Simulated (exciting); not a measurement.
# KAsF6: the K K edge from the Bethe–Salpeter equation, part 2 of 2

How far do the exchange and direct terms reshape the K K edge of KAsF6?

exciting sodium; X-ray absorption, core-level Bethe-Salpeter equation, exchange and statically screened direct term, Tamm-Dancoff, all-electron LAPW+lo LDA.

So far. Step 3 (A richer basis for the empty states): Against the first ground state the total energy moves by -13 meV an atom and the gap by 0.00 eV.

**4. Screening, kernels and BSE for K atom 2**

The absorber has 6 F at 2.88 Å and 6 F at 2.98 Å (distorted cuboctahedral, site symmetry -3).

Input file input.xml:

```
<input>
  <title>KAsF6</title>
  <structure speciespath="." autormt="false" epslat="1.0e-5">
    <crystal>
      <basevect>6.9428537806 4.0084584992 4.5819559427</basevect>
      <basevect>-6.9428537806 4.0084584992 4.5819559427</basevect>
      <basevect>0.0000000000 -8.0169169983 4.5819559427</basevect>
    </crystal>
    <species speciesfile="As.xml" rmt="1.819">
      <atom coord="0.0000000000 0.0000000000 0.0000000000"/>
    </species>
    <species speciesfile="K.xml" rmt="2.001">
      <atom coord="0.5000000000 0.5000000000 0.5000000000"/>
    </species>
    <species speciesfile="F.xml" rmt="1.319">
      <atom coord="0.7746030000 0.0784000000 0.7327000000"/>
      <atom coord="0.0784000000 0.7327000000 0.7746030000"/>
      <atom coord="0.7327000000 0.7746030000 0.0784000000"/>
      <atom coord="0.2253970000 0.9216000000 0.2673000000"/>
      <atom coord="0.9216000000 0.2673000000 0.2253970000"/>
      <atom coord="0.2673000000 0.2253970000 0.9216000000"/>
    </species>
  </structure>
  <groundstate do="skip" xctype="LDA_PW" ngridk="3 3 3" rgkmax="6.5" gmaxvr="14" nempty="8" swidth="0.001" maxscl="100" epsengy="1e-5"/>
  <xs xstype="BSE" ngridk="3 3 3" ngridq="3 3 3" vkloff="0.097 0.273 0.493" rgkmax="6.5" nempty="48" gqmax="3" lmaxapwwf="5" lmaxemat="2" broad="0.01654" tevout="true">
    <energywindow intv="128.433 130.050" points="439"/>
    <screening screentype="full" nempty="76"/>
    <BSE xas="true" xasspecies="2" xasatom="1" xasedge="K" bsetype="singlet" nstlxas="1 44"/>
    <qpointset>
      <qpoint>0 0 0</qpoint>
    </qpointset>
    <plan>
      <doonly task="xsgeneigvec"/>
      <doonly task="writepmatxs"/>
      <doonly task="scrgeneigvec"/>
      <doonly task="scrwritepmat"/>
      <doonly task="screen"/>
      <doonly task="scrcoulint"/>
      <doonly task="exccoulint"/>
    </plan>
  </xs>
</input>
```

Input file input.xml for the last start (plan only):

```
  <plan>
    <doonly task="bse"/>
  </plan>
```

On the command line:

```
$ OMP_NUM_THREADS=1 mpirun -n 4 exciting
$ OMP_NUM_THREADS=4 exciting
```

Numbers of over 12 decimals in the logs are rounded to 6 here.

Output:

```text
| EXCITING SODIUM started for task xsgeneigvec ( 301)                          =
One-shot GS runs for BSE calculations
One-shot GS runs for k+qmt/2 grids
Info(xsgeneigvec): Generating eigenvectors for Q-point      1
Info(xsgeneigvec): Generation of eigenvectors finished
| EXCITING SODIUM started for task writepmatxs ( 320)                          =
Info(writepmatxs): Momentum matrix elements finished
| EXCITING SODIUM started for task scrgeneigvec ( 401)                         =
One-shot GS runs for BSE calculations
One-shot GS runs for k+qmt/2 grids
Info(xsgeneigvec): Generating eigenvectors for Q-point      1
Using screening GS parameters.
Info(xsgeneigvec): Generation of eigenvectors finished
| EXCITING SODIUM started for task scrwritepmat ( 420)                         =
Info(writepmatxs): Momentum matrix elements finished
Info(scrwritepmat): Momentum matrix elements for screening finished
| EXCITING SODIUM started for task screen ( 430)                               =
Info(screenlauncher): Calculating screening for unshifted q-grid.
Info(screenlauncher): Number of q points:       6
Info(screenlauncher): lowest (partially)  unoccupied state:     34
Info(screenlauncher): highest (partially) occupied state  :     33
Info(screenlauncher): number of occupied states considered:   33
Info(screenlauncher): number of unoccupied states considered:   77
Info(screenlauncher): Starting loop over q-points
Info(screenlauncher): Screening for unshifted q-grid finished
Info(screenlauncher): Screening finished
| EXCITING SODIUM started for task scrcoulint ( 440)                           =
Info(scrcoulintlauncher): Setting up screened Coulomb interaction matrix W.
Info(scrcoulintlauncher): Using momentum transfer vectors from list :   1 to  1
Info(scrcoulintlauncher): Calculating screened Coulomb interaction matrix W
Info(scrcoulintlauncher): Momentum transfer list index: iqmt=  1
Info(scrcoulintlauncher): Momentum transfer: vqmtl=   0.000   0.000   0.000
Info(scrcoulintlauncher): Calculating RR block of W
Info(scrcoulint): Inspecting occupations...
Info(setranges_modxs): Number of non-reduced k-points:       27
Info(setranges_modxs): Number of states considered:       82
Info(setranges_modxs): Number of (partially) occupied states:       10
Info(setranges_modxs): Highest (partially) occupied states:       33
Info(setranges_modxs): Number of (partially) unoccupied states:       49
Info(setranges_modxs): Lowest (partially) unoccupied states:       34
Info(scrcoulint): Selecting transitions...
Info(select_transitions): Inspecting transitions in the  band interval:
  lowest occupied state:   1
  highest occupied state:   2
  lowest unoccupied state:  34
  highest unoccupied state:  77
  Opening gap with a scissor of:      0.000/H      0.000/eV
Info(select_transitions): Number of participating transitions:    2376
Info(scrcoulint): Size of file SCCLI will be about     0.043619 GB
Info(scrcoulint): Using q-grid
Info(scrcoulint): Number of reduced q-points:      6
Info(scrcoulint): Number of non-reduced q-points:     27
Info(scrcoulint): Calculating W(G1,G2,qr) fourier coefficients
Info(scrcoulint): Calculating W matrix elements
Info(scrcoulintlauncher): Screened coulomb interaction finished for iqmt=   1
| EXCITING SODIUM started for task exccoulint ( 441)                           =
Info(exccoulintlauncher): Setting up exchange interaction matrix V.
Info(exccoulintlauncher): Using momentum transfer vectors from list :   1 to  1
Info(exccoulintlauncher):Calculating exchange interaction matrix V
Info(exccoulintlauncher): Momentum transfer list index: iqmt=  1
Info(exccoulintlauncher): Momentum transfer: vqmtl=   0.000   0.000   0.000
Info(exccoulintlauncher): Calculating RR block of V
Info(exccoulint): Inspecting occupations...
Info(setranges_modxs): Number of non-reduced k-points:       27
Info(setranges_modxs): Number of states considered:       82
Info(setranges_modxs): Number of (partially) occupied states:       10
Info(setranges_modxs): Highest (partially) occupied states:       33
Info(setranges_modxs): Number of (partially) unoccupied states:       49
Info(setranges_modxs): Lowest (partially) unoccupied states:       34
Info(exccoulint): Selecting transitions...
Info(select_transitions): Inspecting transitions in the  band interval:
  lowest occupied state:   1
  highest occupied state:   2
  lowest unoccupied state:  34
  highest unoccupied state:  77
  Opening gap with a scissor of:      0.000/H      0.000/eV
Info(select_transitions): Number of participating transitions:    2376
Info(exccoulint): Size of file EXCLI will be about     0.043619 GB
Info(exccoulint): Generating plane wave matrix elements for momentum transfer iqmt=   1
  Timing (in seconds)	   :     959.063
Info(exccoulint): Generating V matrix elements
Info(exccoulint): Zeroing Coulomb potential at G+qmt index:  1
Info(exccoulintlauncher): Exchange interaction finished for iqmt=   1
| EXCITING SODIUM started for task bse ( 445)                                  =
Info(bselauncher): Init time:    1.305806
Info(bselauncher): Setting up and diagonalizing BSE Hamiltonian.
Info(bselauncher): Using momentum transfer vectors from list :   1 to  1
Info(bselauncher): Distributing qmt-points over   1 processes.
Info(bselauncher): BSE type: singlet
Info(bselauncher): Momentum transfer list index: iqmt=  1
Info(bselauncher): Momentum transfer: vqmtl=   0.000   0.000   0.000
Info(bse): Inspecting occupations...
Info(setranges_modxs): Number of non-reduced k-points:       27
Info(setranges_modxs): Number of states considered:       82
Info(setranges_modxs): Number of (partially) occupied states:       10
Info(setranges_modxs): Highest (partially) occupied states:       33
Info(setranges_modxs): Number of (partially) unoccupied states:       49
Info(setranges_modxs): Lowest (partially) unoccupied states:       34
Info(select_transitions): Inspecting transitions in the  band interval:
  lowest occupied state:   1
  highest occupied state:   2
  lowest unoccupied state:  34
  highest unoccupied state:  77
  Opening gap with a scissor of:      0.000/H      0.000/eV
Info(select_transitions): Number of participating transitions:    2376
Info(bse): Selecting transitions...
Info(bse):bsegap (eV):  3507.097649
Info(bse): Assembling BSE matrix
  RR/RA blocks of global BSE-Hamiltonian:
  Size of the Hamiltonian:    2376
  Number of k-points:      27
  Distributing matrix to   1 processes
  Local matrix shape   2376 x  2376
Info(bse): max local RAM needed for BSE matrices ~     0.084123 GB
Info(setup_bse_block): Setting up RR part of hamiltonian
Info(setup_bse_block): Singlet spin state
Info(bse): Diagonalizing RR Hamiltonian (TDA)
Info(bse): Invoking Lapack routine ZHEEVR
      2376 eigen solutions found in the interval:
         i1=       1 i2=    2376
Info(bse): Writing excition energies and oscillator strengths to text file.
Info(makespectrum_dist): Making spectrum using formula for coupling with time reversed AR basis.
Info(makespectrum_dist): Using formalism for vanishing momentum transfer.
Info(writederived): Writing quantities derived from the macroscopic dielectric function.
Info(bselauncher): Spectrum finished for iqmt=  1
Info(bselauncher): All done for BSE type singlet
```

Elapsed: 34 min, on 4 MPI ranks of Intel Xeon at 2.70GHz, shared host.

Wall time by task: xsgeneigvec 42 s, writepmatxs 15 s, scrgeneigvec 52 s, scrwritepmat 14 s, screen 5.7 min, scrcoulint 9.3 min, exccoulint 16 min, bse 19 s.

The K K spectrum of K atom 2 (energy from the Kohn–Sham onset, core level to the lowest empty state found on the meshes used, 3506.83 eV; the ground-state mesh sets it, and the shifted mesh has its lowest transition 0.26 eV above it; Im ε scaled to the maximum of the singlet run; cut below the end of the band set):

```tsv
E (eV)	isotropic	ε ⊥ c	ε ∥ c
-3.0	0.02	0.02	0.02
-2.5	0.02	0.02	0.02
-2.0	0.03	0.03	0.03
-1.5	0.05	0.05	0.05
-1.0	0.10	0.12	0.08
-0.5	0.10	0.11	0.06
0.0	0.08	0.08	0.07
0.5	0.09	0.09	0.09
1.0	0.15	0.14	0.15
1.5	0.31	0.31	0.32
2.0	0.83	0.81	0.87
2.5	0.80	0.71	0.99
3.0	0.54	0.48	0.67
3.5	0.37	0.35	0.40
4.0	0.29	0.30	0.28
4.5	0.35	0.36	0.33
5.0	0.43	0.44	0.42
5.5	0.40	0.43	0.33
6.0	0.30	0.34	0.22
6.5	0.22	0.24	0.19
7.0	0.19	0.19	0.20
7.5	0.20	0.19	0.21
8.0	0.23	0.23	0.22
8.5	0.18	0.17	0.21
9.0	0.12	0.12	0.12
9.5	0.10	0.11	0.08
10.0	0.08	0.09	0.06
10.5	0.08	0.10	0.04
11.0	0.10	0.13	0.04
11.5	0.12	0.16	0.04
12.0	0.14	0.18	0.06
12.5	0.13	0.15	0.08
13.0	0.10	0.11	0.07
13.5	0.08	0.09	0.06
14.0	0.08	0.08	0.07
14.5	0.08	0.08	0.09
15.0	0.08	0.08	0.10
15.5	0.08	0.07	0.09
16.0	0.07	0.07	0.08
16.5	0.07	0.07	0.07
17.0	0.07	0.07	0.07
17.5	0.07	0.07	0.06
18.0	0.07	0.08	0.06
18.5	0.07	0.08	0.06
19.0	0.06	0.06	0.06
19.5	0.06	0.06	0.05
20.0	0.07	0.07	0.06
20.5	0.06	0.06	0.05
21.0	0.05	0.05	0.05
21.5	0.06	0.05	0.07
```

Maxima (height): 2.2 eV (1.00), 5.1 eV (0.43), 8.1 eV (0.23) and 12.1 eV (0.14).

The Hamiltonian has 2376 rows. The lowest groups of eigenvalues and the brightest ones, on the scale above (the program counts from the shifted mesh's onset, 0.26 eV higher). Core spinors bring spin-forbidden partners, so dark means forbidden by spin or by symmetry, and the shifted mesh splits states that symmetry would keep together:

```tsv
energy (eV)	states within 10 meV	relative strength
-2.989	4	dark
-2.939	2	dark
-2.909	2	dark
-2.897	2	dark
-1.646	2	dark
-1.067	2	0.048
-0.942	2	0.072
-0.826	2	0.096
2.158	2	0.81
2.172	2	0.84
2.247	2	1.00
2.853	4	0.18
2.917	4	0.085
3.297	2	0.10
```

**5. Independent particles**

Edit input.xml of step 4 so:

```diff
@@ -27,3 +27,3 @@
     <screening screentype="full" nempty="76"/>
-    <BSE xas="true" xasspecies="2" xasatom="1" xasedge="K" bsetype="singlet" nstlxas="1 44"/>
+    <BSE xas="true" xasspecies="2" xasatom="1" xasedge="K" bsetype="IP" nstlxas="1 44"/>
     <qpointset>
@@ -32,9 +32,3 @@
     <plan>
-      <doonly task="xsgeneigvec"/>
-      <doonly task="writepmatxs"/>
-      <doonly task="scrgeneigvec"/>
-      <doonly task="scrwritepmat"/>
-      <doonly task="screen"/>
-      <doonly task="scrcoulint"/>
-      <doonly task="exccoulint"/>
+      <doonly task="bse"/>
     </plan>
```

On the command line:

```
$ OMP_NUM_THREADS=4 exciting
```

Output:

```text
| EXCITING SODIUM started for task bse ( 445)                                  =
Info(bselauncher): Init time:    1.135727
Info(bselauncher): Setting up and diagonalizing BSE Hamiltonian.
Info(bselauncher): Using momentum transfer vectors from list :   1 to  1
Info(bselauncher): Distributing qmt-points over   1 processes.
Info(bselauncher): BSE type: IP
Info(bselauncher): Momentum transfer list index: iqmt=  1
Info(bselauncher): Momentum transfer: vqmtl=   0.000   0.000   0.000
Info(bse): Inspecting occupations...
Info(setranges_modxs): Number of non-reduced k-points:       27
[...]
highest unoccupied state:  77
  Opening gap with a scissor of:      0.000/H      0.000/eV
Info(select_transitions): Number of participating transitions:    2376
Info(bse): Selecting transitions...
Info(bse):bsegap (eV):  3507.097649
Info(bse): IP requested, nothing much to do
Info(bse): Writing excition energies and oscillator strengths to text file.
Info(makespectrum_dist): Making spectrum using formula for coupling with time reversed AR basis.
Info(makespectrum_dist): Using formalism for vanishing momentum transfer.
Info(writederived): Writing quantities derived from the macroscopic dielectric function.
Info(bselauncher): Spectrum finished for iqmt=  1
Info(bselauncher): All done for BSE type IP
```

Elapsed: 3 s, on 4 threads.

Maxima (height): 5.5 eV (0.19), 9.0 eV (0.49), 11.0 eV (0.46), 14.6 eV (0.25) and 19.6 eV (0.13). Against the singlet run the r.m.s. difference is 98 %. Moving the earlier curve by +6.4 eV leaves 41 %. The highest maximum lies at 9.0 eV (0.49), against 2.2 eV (1.00).

**6. Exchange alone**

Edit input.xml of step 5 so:

```diff
@@ -27,3 +27,3 @@
     <screening screentype="full" nempty="76"/>
-    <BSE xas="true" xasspecies="2" xasatom="1" xasedge="K" bsetype="IP" nstlxas="1 44"/>
+    <BSE xas="true" xasspecies="2" xasatom="1" xasedge="K" bsetype="RPA" nstlxas="1 44"/>
     <qpointset>
```

On the command line:

```
$ OMP_NUM_THREADS=4 exciting
```

Output:

```text
| EXCITING SODIUM started for task bse ( 445)                                  =
Info(bselauncher): Init time:    1.566195
Info(bselauncher): Setting up and diagonalizing BSE Hamiltonian.
Info(bselauncher): Using momentum transfer vectors from list :   1 to  1
Info(bselauncher): Distributing qmt-points over   1 processes.
Info(bselauncher): BSE type: RPA
Info(bselauncher): Momentum transfer list index: iqmt=  1
Info(bselauncher): Momentum transfer: vqmtl=   0.000   0.000   0.000
Info(bse): Inspecting occupations...
Info(setranges_modxs): Number of non-reduced k-points:       27
[...]
Info(setup_bse_block): Setting up RR part of hamiltonian
Info(setup_bse_block): Using RPA approximation
Info(bse): Diagonalizing RR Hamiltonian (TDA)
Info(bse): Invoking Lapack routine ZHEEVR
      2376 eigen solutions found in the interval:
         i1=       1 i2=    2376
Info(bse): Writing excition energies and oscillator strengths to text file.
Info(makespectrum_dist): Making spectrum using formula for coupling with time reversed AR basis.
Info(makespectrum_dist): Using formalism for vanishing momentum transfer.
Info(writederived): Writing quantities derived from the macroscopic dielectric function.
Info(bselauncher): Spectrum finished for iqmt=  1
Info(bselauncher): All done for BSE type RPA
```

Wall time 20 s (4 threads).

Maxima (height): 5.5 eV (0.19), 9.0 eV (0.49), 11.0 eV (0.46), 14.6 eV (0.25) and 19.6 eV (0.13). The spectrum is that of the independent-particle run within 1 %.

**7. Local-field cutoff**

Changed against the first singlet run: cutoff of the kernels (bohr⁻¹) from 3 to 1.5.

Edit input.xml of step 6 so:

```diff
@@ -24,6 +24,6 @@
   <groundstate do="skip" xctype="LDA_PW" ngridk="3 3 3" rgkmax="6.5" gmaxvr="14" nempty="8" swidth="0.001" maxscl="100" epsengy="1e-5"/>
-  <xs xstype="BSE" ngridk="3 3 3" ngridq="3 3 3" vkloff="0.097 0.273 0.493" rgkmax="6.5" nempty="48" gqmax="3" lmaxapwwf="5" lmaxemat="2" broad="0.01654" tevout="true">
+  <xs xstype="BSE" ngridk="3 3 3" ngridq="3 3 3" vkloff="0.097 0.273 0.493" rgkmax="6.5" nempty="48" gqmax="1.5" lmaxapwwf="5" lmaxemat="2" broad="0.01654" tevout="true">
     <energywindow intv="128.433 130.050" points="439"/>
     <screening screentype="full" nempty="76"/>
-    <BSE xas="true" xasspecies="2" xasatom="1" xasedge="K" bsetype="RPA" nstlxas="1 44"/>
+    <BSE xas="true" xasspecies="2" xasatom="1" xasedge="K" bsetype="singlet" nstlxas="1 44"/>
     <qpointset>
@@ -32,3 +32,6 @@
     <plan>
-      <doonly task="bse"/>
+      <doonly task="xsgeneigvec"/>
+      <doonly task="screen"/>
+      <doonly task="scrcoulint"/>
+      <doonly task="exccoulint"/>
     </plan>
```

Input file input.xml for the last start (plan only):

```
  <plan>
    <doonly task="bse"/>
  </plan>
```

On the command line:

```
$ OMP_NUM_THREADS=1 mpirun -n 4 exciting
$ OMP_NUM_THREADS=4 exciting
```

Output:

```text
| EXCITING SODIUM started for task xsgeneigvec ( 301)                          =
One-shot GS runs for BSE calculations
One-shot GS runs for k+qmt/2 grids
Info(xsgeneigvec): Generating eigenvectors for Q-point      1
Info(xsgeneigvec): Generation of eigenvectors finished
| EXCITING SODIUM started for task screen ( 430)                               =
Info(screenlauncher): Calculating screening for unshifted q-grid.
Info(screenlauncher): Number of q points:       6
Info(screenlauncher): lowest (partially)  unoccupied state:     34
[...]
Info(setup_bse_block): Setting up RR part of hamiltonian
Info(setup_bse_block): Singlet spin state
Info(bse): Diagonalizing RR Hamiltonian (TDA)
Info(bse): Invoking Lapack routine ZHEEVR
      2376 eigen solutions found in the interval:
         i1=       1 i2=    2376
Info(bse): Writing excition energies and oscillator strengths to text file.
Info(makespectrum_dist): Making spectrum using formula for coupling with time reversed AR basis.
Info(makespectrum_dist): Using formalism for vanishing momentum transfer.
Info(writederived): Writing quantities derived from the macroscopic dielectric function.
Info(bselauncher): Spectrum finished for iqmt=  1
Info(bselauncher): All done for BSE type singlet
```

Wall time 11 min (4 MPI ranks).

Wall time by task: xsgeneigvec 49 s, screen 3.2 min, scrcoulint 4.8 min, exccoulint 2 min, bse 17 s.

These settings are cheaper. Against the singlet run the r.m.s. difference is 22 %. Moving the earlier curve by +0.2 eV leaves 12 %. The highest maximum lies at 2.4 eV (0.82), against 2.2 eV (1.00). The first bright state moves from -0.94 to -1.06 eV. The kernels miss the short-range part of the Coulomb interaction, its components above their cutoff.

```tsv
E (eV)	first run	this run
-2.0	0.03	0.02
-1.0	0.10	0.08
0.0	0.08	0.06
1.0	0.15	0.10
2.0	0.83	0.51
3.0	0.54	0.62
4.0	0.29	0.32
5.0	0.43	0.47
6.0	0.30	0.36
7.0	0.19	0.21
8.0	0.23	0.25
9.0	0.12	0.13
10.0	0.08	0.09
11.0	0.10	0.10
12.0	0.14	0.15
13.0	0.10	0.11
14.0	0.08	0.08
15.0	0.08	0.09
16.0	0.07	0.07
17.0	0.07	0.07
18.0	0.07	0.07
19.0	0.06	0.06
20.0	0.07	0.07
21.0	0.05	0.05
```

**8. From independent particles to the full kernel**

```tsv
level	curve passes 0.15 (eV)	highest maximum (eV)	its height
IP	5.0	9.0	0.49
RPA	5.0	9.0	0.49
singlet	1.0	2.2	1.00
```

```tsv
E (eV)	IP	RPA	singlet
-2.0	0.00	0.00	0.03
-1.0	0.01	0.01	0.10
0.0	0.01	0.01	0.08
1.0	0.03	0.03	0.15
2.0	0.02	0.02	0.83
3.0	0.02	0.02	0.54
4.0	0.05	0.05	0.29
5.0	0.15	0.14	0.43
6.0	0.17	0.17	0.30
7.0	0.18	0.18	0.19
8.0	0.30	0.30	0.23
9.0	0.49	0.49	0.12
10.0	0.30	0.30	0.08
11.0	0.46	0.46	0.10
12.0	0.25	0.25	0.14
13.0	0.18	0.18	0.10
14.0	0.22	0.22	0.08
15.0	0.23	0.23	0.08
16.0	0.16	0.16	0.07
17.0	0.15	0.15	0.07
18.0	0.14	0.14	0.07
19.0	0.13	0.13	0.06
20.0	0.13	0.13	0.07
21.0	0.12	0.12	0.05
```

**9. Outcome**

```yaml
absorber_and_edge: K K, atom 2
surroundings: 6 F at 2.88 Å and 6 F at 2.98 Å (distorted cuboctahedral, site symmetry -3)
first_bright_state: -0.94 eV from the Kohn–Sham onset, on this mesh
highest_maximum: 2.2 eV
cost_of_the_bse_run: 34 min on 4 MPI ranks of Intel Xeon at 2.70GHz, shared host; the last task ran on as many threads
```

Is a core exciton bound? Yes on this mesh: the first bright state (over 5 % of the brightest) lies at -0.94 eV from the Kohn–Sham onset and at -1.21 eV from the lowest bare transition of its own mesh; weaker or dark states reach down to -2.99 eV. Exchange alone changes the independent-particle spectrum by 0.1 % r.m.s. A mesh of 27 points doesn't converge binding energies, and fine structure above the first lines is partly noise of the mesh. Exchange and the short-range direct term aren't converged in the kernel cutoff. The zero comes from the unshifted 3×3×3 ground-state mesh; it is exact only where the band minimum lies on that mesh. The Kohn–Sham onset, 3507 eV, is no photon energy (tabulated edge of the element: 3608.4 eV): the scale needs a rigid shift. Bands and screening come from semilocal DFT, whose small gap overscreens. Vibrations and energy-dependent lifetimes are left out. The structure is a published determination, not relaxed.

[Banner, clock and machine lines of the logs are left out without a mark of their own.]

[Logs are printed without paths, hosts, clocks, repeated set-up lines and the standing remarks that a program may print on its own settings, such as how far it seeks lower states.]

[Hosts, paths, dates, database ids (printed as entryN), source tags and the programs' standing remarks are cut or masked in the printed files.]
